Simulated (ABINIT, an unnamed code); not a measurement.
# Rb2Te (Fm-3m): Bethe-Salpeter spectra with ABINIT, part 2 of 3

Wanted: excitons and ε₂ of Rb2Te (Fm-3m), with cost.

ABINIT 10.8.3 and the unnamed code; LDA and many-body steps on it, plane waves. Known limits of the many-body steps: not at the basis limit; no spin-orbit coupling; coarse k mesh; bindings not settled in the k mesh.

So far. Step 4 (Self-energy, 2×2×2 mesh, 128 bands, screening to 98 eV): The gap on the mesh goes from 1.65 eV to 2.86 eV, a correction of +1.21 eV. Step 5 (Excitons): The lowest state lies at 2.356 eV, 0.710 eV under the direct gap.

**6. Triplet (no exchange term)**

Level of this step: Bethe-Salpeter equation on LDA with a scissors shift, plane waves, norm-conserving pseudopotentials (ABINIT).

Input file run.abi:

```
acell 3*1.0 Angstrom
rprim 
  -0.000000000000 4.281104429000 4.281104429000
  4.281104429000 -0.000000000000 4.281104429000
  4.281104429000 4.281104429000 -0.000000000000
ntypat 2
znucl 37 52
natom 3
typat 1 1 2
xred 
  0.250000000000 0.250000000000 0.250000000000
  0.750000000000 0.750000000000 0.750000000000
  0.000000000000 0.000000000000 0.000000000000
pp_dirpath "pseudos"
pseudos "Rb.upf, Te.upf"
ecut 39
ngkpt 2 2 2
nshiftk 1
shiftk 0 0 0
kptopt 1
chksymbreak 0
istwfk *1
occopt 1
irdwfk 1
optdriver 99
bs_calctype 1
mbpt_sciss 1.214 eV
bs_loband 19
nband 25
bs_exchange_term 0
bs_coulomb_term 11
bs_coupling 0
bs_algorithm 1
bs_freq_mesh 0 7 0.05 eV
zcut 0.15 eV
ecuteps 3.6
ecutwfn 19.5
inclvkb 2
irdscr 1
indata_prefix "in"
outdata_prefix "out"
tmpdata_prefix "tmp"
```

Started as:

```
$ OMP_NUM_THREADS=1 mpirun -n 4 abinit run.abi > log
```

Numbers of over 12 decimals in the logs are rounded to 6 here.

The log of the run:

```text
.Version 10.8.3 of ABINIT. v10.8.2 released Aug 2026.

 Symmetries : space group Fm -3 m (#225); Bravais cF (face-center cubic)
[... echo of the input left out ...]
== DATASET  1 ==================================================================
-   mpi_nproc: 4, omp_nthreads: 1 (-1 if OMP is not activated)

--- !DatasetInfo
iteration_state: {dtset: 1, }
dimensions: {natom: 3, nkpt: 3, mband: 25, nsppol: 1, nspinor: 1, nspden: 1, mpw: 4360, }
cutoff_energies: {ecut:  19.5, pawecutdg:  -1.0, }
electrons: {nelect:   4.20000000E+01, charge:   0.00000000E+00, occopt:   1.00000000E+00, tsmear:   1.00000000E-02, }

 Exciton: Calculation of dielectric properties by solving the Bethe-Salpeter equation
 in frequency domain and reciprocal space on a transitions basis set.
 Based on a program developed by L. Reining, V. Olevano, F. Sottile,
 S. Albrecht, and G. Onida. Incorporated in ABINIT by M. Giantomassi.

.Using double precision arithmetic ; gwpc =  8

[... cell and pseudopotentials left out ...]
--------------------------------------------------------------------------------

 ==== K-mesh for the wavefunctions ====
 Number of points in the irreducible wedge :     3
[... list of points left out ...]
 Together with 48 symmetry operations and time-reversal symmetry
 yields     8 points in the full Brillouin Zone.

 ==== Q-mesh for the screening function ====
 Number of points in the irreducible wedge :     3
[... list of points left out ...]
 Together with 48 symmetry operations and time-reversal symmetry
 yields     8 points in the full Brillouin Zone.

 vcoul_init : cutoff-mode = AUXILIARY_FUNCTION
 q-points for optical limit:   1
     1)      0.000010    0.000020    0.000030
 setmesh: FFT mesh size selected  =    36x   36x   36
[...]
q = (  1.287582  1.287582  0.000000) [r.l.u.]
 Number of electrons calculated from density =   41.8340; Expected =   42.0000
 average of density, n =  0.039504
 r_s =    1.8215
 omega_plasma =   19.1723 [eV]

. Writing resonant excitonic Hamiltonian on file out_BSR; file size=   0.00 [Gb].
 Direct diagonalization of the resonant excitonic Hamiltonian, Matrix size= 96
. Using LAPACK sequential version.
 Excitonic eigenvalues in eV up to n=   32
   2.29156   2.29401   2.29402   3.27631   3.29268   3.29308   3.35375   3.38401
   3.38403   3.94055   3.96161   3.96180   4.00045   4.03429   4.03478   4.08683
   4.08717   4.16077   4.18251   4.20185   4.27489   4.27515   4.28763   4.36617
   4.37335   4.40049   4.40990   4.42772   4.50981   4.51430   4.51775   4.61271

 First excitonic eigenvalue=    2.29 [eV]
 Last  excitonic eigenvalue=    6.95 [eV]

 GW  direct gap       3.07  0.00 [eV]
 EXC direct gap       2.29  0.00 [eV]
 EXC binding energy   0.77  0.00 [eV]

 Excitonic eigenvalues up to the GW energy gap [eV]
  1 (  2.29  0.00)
  2 (  2.29  0.00)
  3 (  2.29  0.00)

 Macroscopic dielectric function:
 omega [eV] <KS_RPA_nlf>  <GW_RPA_nlf>  <BSE>
   0.0000   4.5455   0.0000   3.4573   0.0000   4.4310   0.0000
   0.0500   4.5469   0.0087   3.4577   0.0024   4.4321   0.0068
   0.1000   4.5512   0.0176   3.4589   0.0048   4.4355   0.0136
[...]
0.4000   4.6401   0.0755   3.4829   0.0196   4.5040   0.0570
   0.4500   4.6665   0.0867   3.4899   0.0222   4.5240   0.0651

 Writing KS-RPA macroscopic dielectric function without local fields to file: out_RPA_NLF_MDF
 Writing GW-RPA macroscopic dielectric function without local fields to file: out_GW_NLF_MDF
 Writing EXC Macroscopic dielectric function to file: out_EXC_MDF

== END DATASET(S) ==============================================================
================================================================================

 -outvars: echo values of variables after computation  --------
           etotal      0.0000000000E+00
            nband          25
             nkpt           3
          spgroup         225
 [... the other variables as echoed above ...]

 Calculation completed.
```

On 4 MPI ranks of Intel Xeon Platinum 8488C (Sapphire Rapids), shared host.

The lowest triplet lies at 2.292 eV; without spin-orbit coupling triplets are dark, so no spectrum is read.

**7. Beyond Tamm-Dancoff**

Edit run.abi of step 6 so:

```diff
@@ -29,5 +29,5 @@
 nband 25
-bs_exchange_term 0
+bs_exchange_term 1
 bs_coulomb_term 11
-bs_coupling 0
+bs_coupling 1
 bs_algorithm 1
```

The log of the run:

```text
.Version 10.8.3 of ABINIT. v10.8.2 released Aug 2026.

 Symmetries : space group Fm -3 m (#225); Bravais cF (face-center cubic)
[... echo of the input left out ...]
== DATASET  1 ==================================================================
-   mpi_nproc: 4, omp_nthreads: 1 (-1 if OMP is not activated)

--- !DatasetInfo
iteration_state: {dtset: 1, }
dimensions: {natom: 3, nkpt: 3, mband: 25, nsppol: 1, nspinor: 1, nspden: 1, mpw: 4360, }
cutoff_energies: {ecut:  19.5, pawecutdg:  -1.0, }
electrons: {nelect:   4.20000000E+01, charge:   0.00000000E+00, occopt:   1.00000000E+00, tsmear:   1.00000000E-02, }

 Exciton: Calculation of dielectric properties by solving the Bethe-Salpeter equation
 in frequency domain and reciprocal space on a transitions basis set.
 Based on a program developed by L. Reining, V. Olevano, F. Sottile,
 S. Albrecht, and G. Onida. Incorporated in ABINIT by M. Giantomassi.

.Using double precision arithmetic ; gwpc =  8

[... cell and pseudopotentials left out ...]
--------------------------------------------------------------------------------

 ==== K-mesh for the wavefunctions ====
 Number of points in the irreducible wedge :     3
[... list of points left out ...]
 Together with 48 symmetry operations and time-reversal symmetry
 yields     8 points in the full Brillouin Zone.

 ==== Q-mesh for the screening function ====
 Number of points in the irreducible wedge :     3
[... list of points left out ...]
 Together with 48 symmetry operations and time-reversal symmetry
 yields     8 points in the full Brillouin Zone.

 vcoul_init : cutoff-mode = AUXILIARY_FUNCTION
 q-points for optical limit:   1
     1)      0.000010    0.000020    0.000030
 setmesh: FFT mesh size selected  =    36x   36x   36
[...]
q = (  1.486771  0.000000  0.000000) [r.l.u.]
 q = (  0.000000  1.486771  0.000000) [r.l.u.]
 q = (  0.000000  0.000000  1.486771) [r.l.u.]
 q = (  0.000000  1.287582  1.287582) [r.l.u.]
 q = (  1.287582  0.000000  1.287582) [r.l.u.]
 q = (  1.287582  1.287582  0.000000) [r.l.u.]
 Number of electrons calculated from density =   41.8340; Expected =   42.0000
 average of density, n =  0.039504
 r_s =    1.8215
 omega_plasma =   19.1723 [eV]

. Writing resonant excitonic Hamiltonian on file out_BSR; file size=   0.00 [Gb].
. Writing coupling excitonic Hamiltonian on file out_BSC; file size=   0.00 [Gb].
. Direct diagonalization of the full excitonic Hamiltonian, Matrix size= 192
. Using LAPACK sequential version to solve FHv = ev with H positive definite.
 First excitonic eigenvalue:    2.36 [eV].
 Last  excitonic eigenvalue:    7.51 [eV].

 GW  direct gap       3.07  0.00 [eV]
 EXC direct gap       2.36  0.00 [eV]
 EXC binding energy   0.70  0.00 [eV]

 Excitonic eigenvalues up to the GW energy gap [eV]
 97 (  2.36  0.00)
 98 (  2.36  0.00)
 99 (  2.36  0.00)

 Macroscopic dielectric function:
 omega [eV] <KS_RPA_nlf>  <GW_RPA_nlf>  <BSE>
   0.0000   4.5455   0.0000   3.4573   0.0000   3.8514  -0.0000
   0.0500   4.5469   0.0087   3.4577   0.0024   3.8522   0.0050
   0.1000   4.5512   0.0176   3.4589   0.0048   3.8547   0.0100
[...]
0.4000   4.6401   0.0755   3.4829   0.0196   3.9050   0.0418
   0.4500   4.6665   0.0867   3.4899   0.0222   3.9196   0.0476

 Writing KS-RPA macroscopic dielectric function without local fields to file: out_RPA_NLF_MDF
 Writing GW-RPA macroscopic dielectric function without local fields to file: out_GW_NLF_MDF
 Writing EXC Macroscopic dielectric function to file: out_EXC_MDF

== END DATASET(S) ==============================================================
================================================================================

 -outvars: echo values of variables after computation  --------
           etotal      0.0000000000E+00
            nband          25
             nkpt           3
          spgroup         225
 [... the other variables as echoed above ...]

 Calculation completed.
```

Numbers from this step:

```yaml
direct_gap_of_the_transition_levels: 3.066 eV
transitions_in_the_window: 96
lowest_state: 2.36 eV
binding_of_the_lowest_state_below_the_direct_gap: 0.7055 eV
coulomb_term_of_one_mesh_cell: 0.8304 eV
```

The binding is 0.85 times the screened Coulomb term of one mesh cell (0.83 eV), so it is not shown settled.

The lowest state lies at 2.360 eV, 0.706 eV under the direct gap.

The ε₂ has structure finer than the step of the table below, so its rows give means over 0.2 eV, whole bins alone (the curve runs from 0 to 6.95 eV). Peaks (eV: height): BSE 2.35: 11.5, 4.30: 9.46, 4.95: 5.13; no electron-hole interaction 3.05: 9.41, 4.85: 15.9; Kohn-Sham, no shift 1.85: 9.49, 3.65: 15.9.

Mean over the three Cartesian directions of q; broadening 0.15 eV; transition window only. Limits: finite bands, cutoff and mesh; no spin-orbit coupling; coarse k mesh; exciton not shown settled in the k mesh. Table of ε₂ by photon energy; means over each step:

```
photon energy (eV)     BSE  no electron-hole interaction  Kohn-Sham, no shift
               0.2  0.0202                       0.00964               0.0358
               0.4  0.0419                        0.0197               0.0760
               0.6  0.0670                        0.0305                0.126
               0.8  0.0981                        0.0426                0.197
               1.0   0.140                        0.0568                0.311
               1.2   0.200                        0.0741                0.526
               1.4   0.295                        0.0961                 1.04
               1.6   0.465                         0.125                 2.76
               1.8   0.826                         0.167                 7.80
               2.0    1.83                         0.229                 5.21
               2.2    5.73                         0.334                 1.81
               2.4    9.79                         0.534                 1.06
               2.6    3.72                          1.01                 1.09
               2.8    1.47                          2.57                 1.79
               3.0   0.934                          7.53                 1.73
               3.2   0.977                          5.64                 2.21
               3.4    1.40                          1.93                 5.33
               3.6    1.35                          1.09                 13.7
               3.8    2.12                          1.08                 11.1
               4.0    5.31                          1.76                 4.62
               4.2    8.32                          1.76                 3.14
               4.4    7.84                          2.13                 3.01
               4.6    3.70                          4.94                 3.98
               4.8    3.60                          13.3                 2.29
               5.0    4.53                          11.6                 1.40
               5.2    2.27                          4.87                 1.51
               5.4    1.37                          3.21                0.713
               5.6    1.13                          2.96                0.364
               5.8    1.66                          3.98                0.239
               6.0   0.897                          2.45                0.176
               6.2   0.391                          1.41                0.137
               6.4   0.235                          1.54                0.111
               6.6   0.166                         0.762               0.0918
               6.8   0.127                         0.382               0.0776
```

**8. Dielectric constant by perturbation theory**

This step: unnamed code; DFT, LDA, linear response to an electric field, plane waves, PAW.

The response to a uniform field gives ε∞, a yardstick for the screening that GW builds on its mesh.

Input file input.yaml:

```yaml
crystal:
  lattice:
    - [0.0, 4.281104429, 4.281104429]
    - [4.281104429, 0.0, 4.281104429]
    - [4.281104429, 4.281104429, 0.0]
  atoms:
    - { symbol: Rb, position: [0.25, 0.25, 0.25] }
    - { symbol: Rb, position: [0.75, 0.75, 0.75] }
    - { symbol: Te, position: [0.0, 0.0, 0.0] }
kpoints:
  mp_grid: { grid: [4, 4, 4] }
hamiltonian:
  xc: lda
scf:
  occupations: { method: fixed }
dielectric: {}
```

Started as:

```
$ dft run input.yaml --threads 4 --pin off --max-ram 7372MiB --backend cpu --events-out ev --progress --plain --runs-dir out
```

The log of the run:

```text
Engine: dft, x86_64-unknown-linux-gnu
Pseudopotentials: kind: paw
Pseudopotential: Rb, paw, valence charge 9, recommended cutoff 420 eV (normal), Rb.paw
Pseudopotential: Te, paw, valence charge 16, recommended cutoff 420 eV (normal), Te.paw
Functional definition: SPW92
  exchange = slater_x
  correlation = pw_c
Crystal: 3 atoms, lattice volume = 156.927 Å³
[...]
site 1:
         0.97963    0.00000   -0.00000
        -0.00000    0.97963    0.00000
        -0.00000    0.00000    0.97963
    site 2:
        -1.95927   -0.00000    0.00000
         0.00000   -1.95927   -0.00000
         0.00000   -0.00000   -1.95927
  Z* charge neutrality: 8.047e-4 e pre-enforcement
  solved inside a basis spanned on kpoints, on 4×4×4 k-points, its susceptibility summed on 8×8×8: ε∞ is read to err by 8.4e-3, Z* by 1.7e-2 e (field_mesh: kpoints solves on kpoints); Z* is corrected for what the basis lacks
[key lines of the parts left out:]
SCF converged after 9 iterations
Free energy (F): -13171.698031 eV
Fermi energy:    2.494055 eV
```

Run time: 10 s. Hardware: 4 threads; peak memory 0.72 GiB.

The field response gives a mean ε∞ of 3.58, which the model screening below takes as its input.

**9. Model screening**

This step: ABINIT 10.8.3; Bethe-Salpeter equation on LDA with a scissors shift, plane waves, norm-conserving pseudopotentials.

Edit run.abi of step 7 so:

```diff
@@ -28,8 +28,8 @@
 bs_loband 19
-nband 25
+nband 30
 bs_exchange_term 1
-bs_coulomb_term 11
-bs_coupling 1
-bs_algorithm 1
-bs_freq_mesh 0 7 0.05 eV
+bs_coulomb_term 21
+bs_coupling 0
+bs_algorithm 2
+bs_freq_mesh 0 9 0.05 eV
 zcut 0.15 eV
@@ -38,3 +38,6 @@
 inclvkb 2
-irdscr 1
+mdf_epsinf 3.58
+irdden 1
+bs_haydock_niter 300
+bs_haydock_tol -0.02 0
 indata_prefix "in"
```

Started as:

```
$ OMP_NUM_THREADS=1 mpirun -n 4 abinit run.abi > log
```

The log of the run:

```text
.Version 10.8.3 of ABINIT. v10.8.2 released Aug 2026.

 Symmetries : space group Fm -3 m (#225); Bravais cF (face-center cubic)
[... echo of the input left out ...]
== DATASET  1 ==================================================================
-   mpi_nproc: 4, omp_nthreads: 1 (-1 if OMP is not activated)

--- !DatasetInfo
iteration_state: {dtset: 1, }
dimensions: {natom: 3, nkpt: 3, mband: 30, nsppol: 1, nspinor: 1, nspden: 1, mpw: 4360, }
cutoff_energies: {ecut:  19.5, pawecutdg:  -1.0, }
[...]
0.0500   5.1392   0.0090   3.9572   0.0025   4.6023   0.0059
   0.1000   5.1436   0.0180   3.9585   0.0050   4.6052   0.0119
[...]
0.4000   5.2346   0.0772   3.9838   0.0206   4.6653   0.0501
   0.4500   5.2616   0.0886   3.9910   0.0233   4.6829   0.0572

== END DATASET(S) ==============================================================
================================================================================

 -outvars: echo values of variables after computation  --------
           etotal      0.0000000000E+00
            nband          30
             nkpt           3
          spgroup         225
 [... the other variables as echoed above ...]

 Calculation completed.
```

Numbers from this step:

```yaml
direct_gap_of_the_transition_levels: 3.066 eV
transitions_in_the_window: 216
coulomb_term_of_one_mesh_cell: 1.060 eV
```

The ε₂ has structure finer than the step of the table below, so its rows give means over 0.25 eV, whole bins alone (the curve runs from 0 to 9 eV). Peaks (eV: height): BSE 2.200: 10.9, 4.100: 9.76, 6.650: 5.40, 7.950: 7.35; no electron-hole interaction 3.050: 9.42, 4.850: 15.9, 7.400: 6.19; Kohn-Sham, no shift 1.850: 9.50, 3.650: 15.9, 6.200: 6.19.

Mean over the three Cartesian directions of q; broadening 0.15 eV; transition window only. Limits: finite bands, cutoff and mesh; no spin-orbit coupling; coarse k mesh; exciton not shown settled in the k mesh. Table of ε₂ by photon energy; means over each step:

```
photon energy (eV)     BSE  no electron-hole interaction  Kohn-Sham, no shift
              0.25  0.0305                        0.0127               0.0465
              0.50  0.0651                        0.0262                0.102
              0.75   0.110                        0.0414                0.181
              1.00   0.176                        0.0595                0.319
              1.25   0.288                        0.0825                0.628
              1.50   0.522                         0.114                 1.69
              1.75    1.19                         0.160                 6.46
              2.00    4.37                         0.236                 5.33
              2.25    8.66                         0.382                 1.56
              2.50    2.71                         0.735                 1.03
              2.75    1.08                          2.06                 1.62
              3.00   0.951                          7.22                 1.78
              3.25    1.36                          4.43                 2.73
              3.50    1.53                          1.41                 9.52
              3.75    4.09                          1.06                 12.7
              4.00    8.76                          1.74                 4.87
              4.25    7.18                          1.78                 3.05
              4.50    3.18                          3.17                 3.65
              4.75    3.04                          11.1                 2.97
              5.00    3.06                          11.6                 1.59
              5.25    1.57                          4.34                 1.52
              5.50    1.38                          2.99                0.867
              5.75    1.09                          3.82                 1.08
              6.00   0.749                          2.61                 3.02
              6.25    1.22                          1.61                 5.24
              6.50    3.68                          1.41                 3.96
              6.75    3.96                         0.853                 3.62
              7.00    2.82                          1.19                 1.68
              7.25    3.33                          3.60                 2.16
              7.50    2.44                          4.96                 1.57
              7.75    3.58                          4.10                0.509
              8.00    6.09                          3.25                0.260
              8.25    2.03                          1.62                0.169
              8.50   0.699                          2.28                0.123
              8.75   0.364                          1.33               0.0950
```

(Continued in part 3 of 3.)

[Paths, hosts, dates, memory and timing lines, banners, echoed tables and standing remarks are left out of the program output.]

[Logs are printed without paths, hosts, clocks, repeated set-up lines and the standing remarks that a program may print on its own settings, such as how far it seeks lower states.]

[Runs of the session that timed out or met a known fault of the program may be left out.]

[Hosts, paths, dates, database ids (printed as entryN), source tags and the programs' standing remarks are cut or masked in the printed files.]

[G0W0 gaps are taken among the corrected bands and points alone; a level outside them can change the order at an edge.]

[Where the unnamed code stands beside ABINIT at settings called matched, ABINIT's density can come from a denser mesh and the files from another edition; pairs whose starting gaps differed by over 0.03 eV were left out, so agreement reads better than it is.]
